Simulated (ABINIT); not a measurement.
# A GW chain in ABINIT: AlAs (F-43m), part 2 of 3

Wanted: ground state, empty states, screening and self-energy for AlAs (F-43m).

ABINIT 10.8.3; LDA and many-body steps on it, plane waves. Known limits of the many-body steps: not at the basis limit; no spin-orbit coupling; coarse k mesh.

So far. Step 2 (Ground state): The gap is indirect, with the least direct gap 0.49 eV higher.

## 3. Bands along the symmetry lines

Level of this step: DFT, LDA, plane waves, norm-conserving pseudopotentials (ABINIT).

Levels along a band path, at the cheap level, show where the edges lie and whether the meshes to come will hold them.

The input, run.abi:

```
acell 3*1.0 Angstrom
rprim 
  0.000000000000 2.830400000000 2.830400000000
  2.830400000000 0.000000000000 2.830400000000
  2.830400000000 2.830400000000 -0.000000000000
ntypat 2
znucl 13 33
natom 2
typat 1 2
xred 
  0.000000000000 0.000000000000 0.000000000000
  0.250000000000 0.250000000000 0.250000000000
pp_dirpath "pseudos"
pseudos "Al.upf, As.upf"
ecut 44
iscf -2
irdden 1
kptopt 0
nkpt 50
kpt 
  0.00000000 0.00000000 0.00000000
  -0.06250000 -0.06250000 0.00000000
  -0.12500000 -0.12500000 0.00000000
  -0.18750000 -0.18750000 0.00000000
  -0.25000000 -0.25000000 0.00000000
  -0.31250000 -0.31250000 0.00000000
  -0.37500000 -0.37500000 0.00000000
  -0.43750000 -0.43750000 0.00000000
  -0.50000000 -0.50000000 0.00000000
  -0.48437500 -0.48437500 0.03125000
  -0.46875000 -0.46875000 0.06250000
  -0.45312500 -0.45312500 0.09375000
  -0.43750000 -0.43750000 0.12500000
  -0.42187500 -0.42187500 0.15625000
  -0.40625000 -0.40625000 0.18750000
  -0.39062500 -0.39062500 0.21875000
  -0.37500000 -0.37500000 0.25000000
  -0.37500000 0.00000000 0.37500000
  -0.32812500 0.00000000 0.32812500
  -0.28125000 0.00000000 0.28125000
  -0.23437500 0.00000000 0.23437500
  -0.18750000 0.00000000 0.18750000
  -0.14062500 0.00000000 0.14062500
  -0.09375000 0.00000000 0.09375000
  -0.04687500 0.00000000 0.04687500
  0.00000000 0.00000000 0.00000000
  0.00000000 0.00000000 0.06250000
  0.00000000 0.00000000 0.12500000
  0.00000000 0.00000000 0.18750000
  0.00000000 0.00000000 0.25000000
  0.00000000 0.00000000 0.31250000
  0.00000000 0.00000000 0.37500000
  0.00000000 0.00000000 0.43750000
  -0.00000000 -0.00000000 0.50000000
  -0.06250000 -0.03125000 0.46875000
  -0.12500000 -0.06250000 0.43750000
  -0.18750000 -0.09375000 0.40625000
  -0.25000000 -0.12500000 0.37500000
  -0.31250000 -0.15625000 0.34375000
  -0.37500000 -0.18750000 0.31250000
  -0.43750000 -0.21875000 0.28125000
  -0.50000000 -0.25000000 0.25000000
  -0.50000000 -0.28125000 0.21875000
  -0.50000000 -0.31250000 0.18750000
  -0.50000000 -0.34375000 0.15625000
  -0.50000000 -0.37500000 0.12500000
  -0.50000000 -0.40625000 0.09375000
  -0.50000000 -0.43750000 0.06250000
  -0.50000000 -0.46875000 0.03125000
  -0.50000000 -0.50000000 0.00000000
istwfk *1
nband 23
nbdbuf 5
tolwfr 1e-07
nstep 50
prtwf 0
prtvol 0
indata_prefix "in"
outdata_prefix "out"
tmpdata_prefix "tmp"
```

On the command line:

```console
$ OMP_NUM_THREADS=1 mpirun -n 8 abinit run.abi > log
```

Numbers of over 12 decimals in the logs are rounded to 6 here.

The program printed:

```text
.Version 10.8.3 of ABINIT. v10.8.2 released Aug 2026.

 Symmetries : space group F-4 3 m (#216); Bravais cF (face-center cubic)
[... echo of the input left out ...]
== DATASET  1 ==================================================================
-   mpi_nproc: 8, omp_nthreads: 1 (-1 if OMP is not activated)

--- !DatasetInfo
iteration_state: {dtset: 1, }
dimensions: {natom: 2, nkpt: 50, mband: 23, nsppol: 1, nspinor: 1, nspden: 1, mpw: 4314, }
cutoff_energies: {ecut:  44.0, pawecutdg:  -1.0, }
electrons: {nelect:   2.60000000E+01, charge:   0.00000000E+00, occopt:   1.00000000E+00, tsmear:   1.00000000E-02, }

 Real(R)+Recip(G) space primitive vectors, cartesian coordinates (Bohr,Bohr^-1):
 R(1)=  0.0000000  5.3486808  5.3486808  G(1)= -0.0934810  0.0934810  0.0934810
 R(2)=  5.3486808  0.0000000  5.3486808  G(2)=  0.0934810 -0.0934810  0.0934810
 R(3)=  5.3486808  5.3486808  0.0000000  G(3)=  0.0934810  0.0934810 -0.0934810
 Unit cell volume ucvol=  3.0603426E+02 bohr^3
 Angles (23,13,12)=  6.00000000E+01  6.00000000E+01  6.00000000E+01 degrees

 getcut: wavevector=  0.0000  0.0000  0.0000  ngfft=  48  48  48
         ecut(hartree)=     44.000   => boxcut(ratio)=   2.12514

--- Pseudopotential description ------------------------------------------------
- Al Generated using ONCVPSP code by D. R. Hamann
- 13.00000   3.00000  180309                  znucl, zion, pspdat
12 -1012 2 -1 1854                            pspcod,pspxc,lmax,lloc,mmax
     nproj     2     2     2
  pspatm : epsatm=    0.57439143
         --- l  ekb(1:nproj) -->
             0    5.725870    0.726131
             1    6.190420    0.914022
             2   -4.229503   -0.925599
 pspatm: atomic psp has been read  and splines computed

- As Generated using ONCVPSP code by D. R. Hamann
- 33.00000  23.00000  180309                  znucl, zion, pspdat
12 -1012 2 -1 1326                            pspcod,pspxc,lmax,lloc,mmax
     nproj     2     2     2
  pspatm : epsatm=   24.70505022
         --- l  ekb(1:nproj) -->
[...]
pspatm: atomic psp has been read  and splines computed

--------------------------------------------------------------------------------

================================================================================
 prteigrs : about to open file out_EIG
 Non-SCF case, kpt    1 (  0.00000  0.00000  0.00000), residuals and eigenvalues=
  3.23E-08  8.71E-09  2.23E-08  5.51E-08  4.86E-08  6.10E-08  9.01E-08  2.46E-08
  2.36E-08  3.48E-08  2.34E-08  3.45E-08  4.11E-08  4.85E-08  2.04E-08  3.31E-08
  1.00E-07  7.51E-08  4.19E-08  8.33E-08  2.01E-08  3.13E-08  8.91E-08
 -6.5650E+00 -4.5028E+00 -4.5028E+00 -4.5028E+00 -1.1032E+00 -1.1032E+00
 -1.1032E+00 -1.1028E+00 -1.1028E+00 -2.7255E-01  1.6556E-01  1.6556E-01
  1.6556E-01  2.3293E-01  3.2201E-01  3.2201E-01  3.2201E-01  4.8256E-01
  4.9944E-01  4.9944E-01  5.8253E-01  5.8253E-01  5.8253E-01
[...]
5.0956E-01  5.2381E-01  6.0037E-01  6.0037E-01  6.2167E-01
[...]
Non-SCF case, kpt   49 ( -0.50000 -0.46875  0.03125), residuals and eigenvalues=
[...]
6.2508E-01  6.2601E-01  6.5866E-01  6.6210E-01  6.8663E-01
 Non-SCF case, kpt   50 ( -0.50000 -0.50000  0.00000), residuals and eigenvalues=
[...]
-1.1032E+00 -1.1028E+00 -1.1027E+00 -2.0114E-01 -3.4538E-02  8.5664E-02
  8.5664E-02  2.1503E-01  2.4667E-01  5.4025E-01  5.4025E-01  5.9008E-01
  6.3029E-01  6.3029E-01  6.4491E-01  6.5180E-01  6.8061E-01

--- !ResultsGS
iteration_state: {dtset: 1, }
comment   : Summary of ground state results
lattice_vectors:
- [  0.0000000,   5.3486808,   5.3486808, ]
- [  5.3486808,   0.0000000,   5.3486808, ]
- [  5.3486808,   5.3486808,  -0.0000000, ]
lattice_lengths: [   7.56418,    7.56418,    7.56418, ]
lattice_angles: [ 60.000,  60.000,  60.000, ] # degrees, (23, 13, 12)
lattice_volume:   3.0603426E+02
convergence: {deltae:  0.000E+00, res2:  0.000E+00, residm:  9.996E-08, diffor:  0.000E+00, }
etotal    :  -3.10714259E+02
entropy   :   0.00000000E+00
fermie    :   1.65555703E-01
cartesian_stress_tensor: null
pressure_GPa: null
xred      :
- [  0.0000E+00,   0.0000E+00,   0.0000E+00, Al]
- [  2.5000E-01,   2.5000E-01,   2.5000E-01, As]
cartesian_forces: null
force_length_stats: {min: null, max: null, mean: null, }

 Integrated electronic density in atomic spheres:
 ------------------------------------------------
 Atom  Sphere_radius  Integrated_density
[...]
================================================================================

 ----iterations are completed or convergence reached----

 Mean square residual over all n,k,spin=   49.509E-09; max=  99.961E-09
 reduced coordinates (array xred) for    2 atoms
       0.000000000000      0.000000000000      0.000000000000
       0.250000000000      0.250000000000      0.250000000000

 cartesian coordinates (angstrom) at end:
    1      0.000000     0.000000     0.000000
    2      1.415200     1.415200     1.415200
 length scales=  1.889726125908  1.889726125908  1.889726125908 bohr
              =  1.000000000000  1.000000000000  1.000000000000 angstroms
 prteigrs : about to open file out_EIG
 Eigenvalues (hartree) for nkpt=  50  k points:
 kpt#   1, nband= 23, wtk=  1.00000, kpt=  0.0000  0.0000  0.0000 (reduced coord)
[...]
kpt#   2, nband= 23, wtk=  1.00000, kpt= -0.0625 -0.0625  0.0000 (reduced coord)
[...]
kpt#   3, nband= 23, wtk=  1.00000, kpt= -0.1250 -0.1250  0.0000 (reduced coord)
[...]
kpt#  49, nband= 23, wtk=  1.00000, kpt= -0.5000 -0.4687  0.0313 (reduced coord)
[...]
0.53923    0.57942    0.62508    0.62601    0.65866    0.66210    0.68663
 kpt#  50, nband= 23, wtk=  1.00000, kpt= -0.5000 -0.5000  0.0000 (reduced coord)
  -6.56497   -4.50276   -4.50276   -4.50276   -1.10326   -1.10316   -1.10316   -1.10282
  -1.10275   -0.20114   -0.03454    0.08566    0.08566    0.21503    0.24667    0.54025
   0.54025    0.59008    0.63029    0.63029    0.64491    0.65180    0.68061

== END DATASET(S) ==============================================================
================================================================================

 -outvars: echo values of variables after computation  --------
            nband          23
             nkpt          50
          spgroup         216
 [... the other variables as echoed above ...]

 Calculation completed.
```

It took 9.1 s on 8 MPI ranks of Arm Neoverse V2, shared host; peak memory 0.59 GiB.

Numbers from this step:

| Quantity | Value |
| --- | --- |
| gap | 1.346 eV |
| k of the valence top | 0, 0, 0 |
| k of the conduction bottom | -0.5, -0.5, 0 |
| least direct gap | 1.833 eV |

The gap is 1.346 eV, as in the run before at this level.

The electronic bands at the labelled points (eV, zero at the top of the highest filled band):

```
    point  band 10  band 11  band 12  band 13  band 14  band 15  band 16  band 17
        Γ   -11.92     0.00     0.00     0.00     1.83     4.26     4.26     4.26
  halfway   -11.15    -3.26    -1.34    -1.34     2.51     3.68     6.79     6.79
        X    -9.98    -5.45    -2.17    -2.17     1.35     2.21    10.20    10.20
  halfway    -9.97    -5.37    -2.73    -2.08     1.71     2.95     9.44     9.45
        U   -10.01    -5.19    -3.43    -1.80     2.15     4.90     8.11     8.20
jump to K   -10.01    -5.19    -3.43    -1.80     2.15     4.90     8.11     8.20
  halfway   -11.09    -3.72    -2.01    -0.46     3.60     4.87     5.14     5.83
        Γ   -11.92     0.00     0.00     0.00     1.83     4.26     4.26     4.26
  halfway   -11.35    -3.42    -0.48    -0.48     2.48     4.88     4.88     6.32
        L   -10.52    -5.59    -0.82    -0.82     2.01     4.65     4.65     7.59
  halfway   -10.26    -5.28    -2.71    -1.55     3.59     4.17     6.62     7.57
        W    -9.95    -5.10    -3.20    -2.84     4.26     5.57     5.62     5.99
  halfway    -9.96    -5.30    -2.70    -2.55     2.42     3.32     8.03     8.77
        X    -9.98    -5.45    -2.17    -2.17     1.35     2.21    10.20    10.20
```

The electronic bands as a text plot (rows in eV, shown from -8.0 to 6.8 only):

```
    6.5 |    +++           +++              +         ++++ ++
    5.9 |    +              +++++++                  +   +++
    5.3 |  ++                 +++  ++      +        +    +++
    4.6 | +              ++     ++++++   +++++++++++   ++   +
    4.0 |++  +                     ++++++           ++++++++
    3.4 |  ++ ++        +     +++++                  ++     ++
    2.8 |    ++++++    +   +++     ++    +++        +         ++
    2.2 | +     ++ ++++  ++          +  +   ++++++++         ++ +
    1.6 |+        +++++++             ++                       ++
    0.9 |
    0.3 |
   -0.3 |****                   *************
   -0.9 |    *              ****   ***       ********
   -1.5 |  ** ****        **     ****    **         ***
   -2.1 |    *    ********      *                    * **     ***
   -2.8 |              **     ** **        *          *  ******
   -3.4 |     **         *****              *          *****
   -4.0 |       **              *            **
   -4.6 |         *         ****
   -5.2 |          *********                   **   *************
   -5.8 |                                        ***
   -6.5 |
   -7.1 |
   -7.7 |
         Γ           X  U|K            Γ         L        W     X
```

## 4. Empty states on the mesh, 4×4×4 mesh, 269 bands

The sums over transitions need many empty states on a uniform mesh; this step solves for them.

The input, run.abi:

```
acell 3*1.0 Angstrom
rprim 
  0.000000000000 2.830400000000 2.830400000000
  2.830400000000 0.000000000000 2.830400000000
  2.830400000000 2.830400000000 -0.000000000000
ntypat 2
znucl 13 33
natom 2
typat 1 2
xred 
  0.000000000000 0.000000000000 0.000000000000
  0.250000000000 0.250000000000 0.250000000000
pp_dirpath "pseudos"
pseudos "Al.upf, As.upf"
ecut 44
ngkpt 4 4 4
nshiftk 1
shiftk 0 0 0
kptopt 1
chksymbreak 0
irdden 1
istwfk *1
nband 269
prtvol 0
optdriver 6
gwr_task "HDIAGO"
paral_kgb 0
occopt 1
indata_prefix "in"
outdata_prefix "out"
tmpdata_prefix "tmp"
```

The program printed:

```text
[banner, memory and clock lines left out]
.Version 10.8.3 of ABINIT. v10.8.2 released Aug 2026.

 Symmetries : space group F-4 3 m (#216); Bravais cF (face-center cubic)
[... echo of the input left out ...]
== DATASET  1 ==================================================================
-   mpi_nproc: 8, omp_nthreads: 1 (-1 if OMP is not activated)

--- !DatasetInfo
iteration_state: {dtset: 1, }
dimensions: {natom: 2, nkpt: 8, mband: 269, nsppol: 1, nspinor: 1, nspden: 1, mpw: 4314, }
cutoff_energies: {ecut:  44.0, pawecutdg:  -1.0, }
electrons: {nelect:   2.60000000E+01, charge:   0.00000000E+00, occopt:   1.00000000E+00, tsmear:   1.00000000E-02, }

.Using double precision arithmetic; gwpc =  8

- Reading GS density from: in_DEN

--- Pseudopotential description ------------------------------------------------
- Al Generated using ONCVPSP code by D. R. Hamann
- 13.00000   3.00000  180309                  znucl, zion, pspdat
12 -1012 2 -1 1854                            pspcod,pspxc,lmax,lloc,mmax
     nproj     2     2     2
  pspatm : epsatm=    0.57439143
         --- l  ekb(1:nproj) -->
             0    5.725870    0.726131
             1    6.190420    0.914022
             2   -4.229503   -0.925599
 pspatm: atomic psp has been read  and splines computed

- As Generated using ONCVPSP code by D. R. Hamann
- 33.00000  23.00000  180309                  znucl, zion, pspdat
12 -1012 2 -1 1326                            pspcod,pspxc,lmax,lloc,mmax
     nproj     2     2     2
  pspatm : epsatm=   24.70505022
         --- l  ekb(1:nproj) -->
             0    4.065557   -2.237212
             1   -6.627970   -2.087645
             2  -10.058836   -4.332574
 pspatm: atomic psp has been read  and splines computed

   6.57265483E+02                                ecore*ucvol(ha*bohr**3)

 Total charge density [el/Bohr^3]
)     Maximum=    7.0823E+00  at reduced coord.    0.2083    0.2708    0.3125
)     Minimum=    1.3975E-03  at reduced coord.    0.0000    0.0000    0.0000
   Integrated=    2.6000E+01

 === KS gaps after direct diagonalization ===
 Indirect band gap semiconductor
 Fundamental gap:     1.346 (eV)
   VBM:     4.505 (eV) at k: [ 0.0000E+00,  0.0000E+00,  0.0000E+00]
   CBM:     5.851 (eV) at k: [ 5.0000E-01,  5.0000E-01,  0.0000E+00]
 Direct gap:         1.833 (eV) at k: [ 0.0000E+00,  0.0000E+00,  0.0000E+00]

== END DATASET(S) ==============================================================

 -outvars: echo values of variables after computation  --------
           etotal      0.0000000000E+00
            nband         269
             nkpt           8
          spgroup         216
 [... the other variables as echoed above ...]

 Calculation completed.
```

The job ended after 47 s (8 MPI ranks; peak memory 8.3 GiB; 6.2 min of CPU time).

Numbers from this step:

| Quantity | Value |
| --- | --- |
| gap | 1.346 eV |
| k of the valence top | 0, 0, 0 |
| k of the conduction bottom | 0.5, 0.5, 0 |
| least direct gap | 1.833 eV |
| k points computed | 8 |
| lowest point of the top converged band, above the valence top | 161.2260 eV |

On this mesh the gap is 1.346 eV.

## 5. Screening, 4×4×4 mesh, 261 bands, screening to 244.9 eV

The RPA dielectric matrix is built and inverted for each q.

This step: RPA screening on LDA, plane waves, norm-conserving pseudopotentials.

run.abi, as its differences from that of step 4:

```diff
@@ -20,10 +20,11 @@
 chksymbreak 0
-irdden 1
 istwfk *1
-nband 269
-prtvol 0
-optdriver 6
-gwr_task "HDIAGO"
-paral_kgb 0
 occopt 1
+irdwfk 1
+optdriver 3
+nband 261
+ecuteps 9
+inclvkb 2
+awtr 1
+symchi 1
 indata_prefix "in"
```

The program printed:

```text
.Version 10.8.3 of ABINIT. v10.8.2 released Aug 2026.

 Symmetries : space group F-4 3 m (#216); Bravais cF (face-center cubic)
[... echo of the input left out ...]
== DATASET  1 ==================================================================
-   mpi_nproc: 8, omp_nthreads: 1 (-1 if OMP is not activated)

--- !DatasetInfo
iteration_state: {dtset: 1, }
dimensions: {natom: 2, nkpt: 8, mband: 261, nsppol: 1, nspinor: 1, nspden: 1, mpw: 4314, }
cutoff_energies: {ecut:  44.0, pawecutdg:  -1.0, }
electrons: {nelect:   2.60000000E+01, charge:   0.00000000E+00, occopt:   1.00000000E+00, tsmear:   1.00000000E-02, }

 SCREENING: Calculation of the susceptibility and dielectric matrices

 Based on a program developped by R.W. Godby, V. Olevano, G. Onida, and L. Reining.
 Incorporated in ABINIT by V. Olevano, G.-M. Rignanese, and M. Torrent.
.Using double precision arithmetic ; gwpc =  8

[... cell and pseudopotentials left out ...]
--------------------------------------------------------------------------------

 ==== K-mesh for the wavefunctions ====
 Number of points in the irreducible wedge :     8
[... list of points left out ...]
 Together with 24 symmetry operations and time-reversal symmetry
 yields    64 points in the full Brillouin Zone.

 ==== Q-mesh for the screening function ====
 Number of points in the irreducible wedge :     8
[... list of points left out ...]
 Together with 24 symmetry operations and time-reversal symmetry
 yields    64 points in the full Brillouin Zone.

 setmesh: FFT mesh size selected  =    36x   36x   36
          total number of points  =        46656

 vcoul_init : cutoff-mode = AUXILIARY_FUNCTION
 q-points for optical limit:   1
     1)      0.000010    0.000020    0.000030

- screening: taking advantage of time-reversal symmetry
- Maximum band index for partially occupied states nbvw = 13
- Remaining bands to be divided among processors   nbcw = 248
- Number of bands treated by each node ~31

 Number of electrons calculated from density =   26.0000; Expected =   26.0000
 average of density, n =  0.084958
 r_s =    1.4111
 omega_plasma =   28.1162 [eV]

 calculating chi0 at frequencies [eV] :
  1    0.000000E+00    0.000000E+00
  2    0.000000E+00    2.811624E+01

--------------------------------------------------------------------------------
  q-point number  1        q = ( 0.000000, 0.000000, 0.000000) [r.l.u.]
--------------------------------------------------------------------------------
[... chi0 elements left out ...]
 For q-point:  0.000010 0.000020 0.000030
  dielectric constant =  15.7782
  dielectric constant without local fields =  17.6370

  Average fulfillment of the sum rule on Im[epsilon] for q-point    1 :     64.23  [%]
[... wings left out ...]
  q-point number  2        q = ( 0.250000, 0.000000, 0.000000) [r.l.u.]
--------------------------------------------------------------------------------
[... chi0 elements left out ...]
  Average fulfillment of the sum rule on Im[epsilon] for q-point    2 :     70.47  [%]

 [... 6 further q-points ...]
```

Wall time 69 s (8 MPI ranks); peak memory 3 GiB; 9.2 min of CPU time.

Numbers from this step:

- ε∞ with local fields, on this mesh, along the program's q direction: 15.78
- the same without local fields: 17.64
- plasma frequency: 28.12 eV
- plane waves in the screening matrix: 411

Local fields lower ε∞ by 11 %. On a Γ-centred mesh this coarse the value itself is usually too large, while a short band sum pulls it down.

(Continued in part 3 of 3.)

[Paths, hosts, dates, memory and timing lines, banners, echoed tables and standing remarks are left out of the program output.]

[Logs are printed without paths, hosts, clocks, repeated set-up lines and the standing remarks that a program may print on its own settings, such as how far it seeks lower states.]

[Runs of the session that timed out or met a known fault of the program may be left out.]

[Hosts, paths, dates, database ids (printed as entryN), source tags and the programs' standing remarks are cut or masked in the printed files.]

[G0W0 gaps are taken among the corrected bands and points alone; a level outside them can change the order at an edge.]

[Where the unnamed code stands beside ABINIT at settings called matched, ABINIT's density can come from a denser mesh and the files from another edition; pairs whose starting gaps differed by over 0.03 eV were left out, so agreement reads better than it is.]
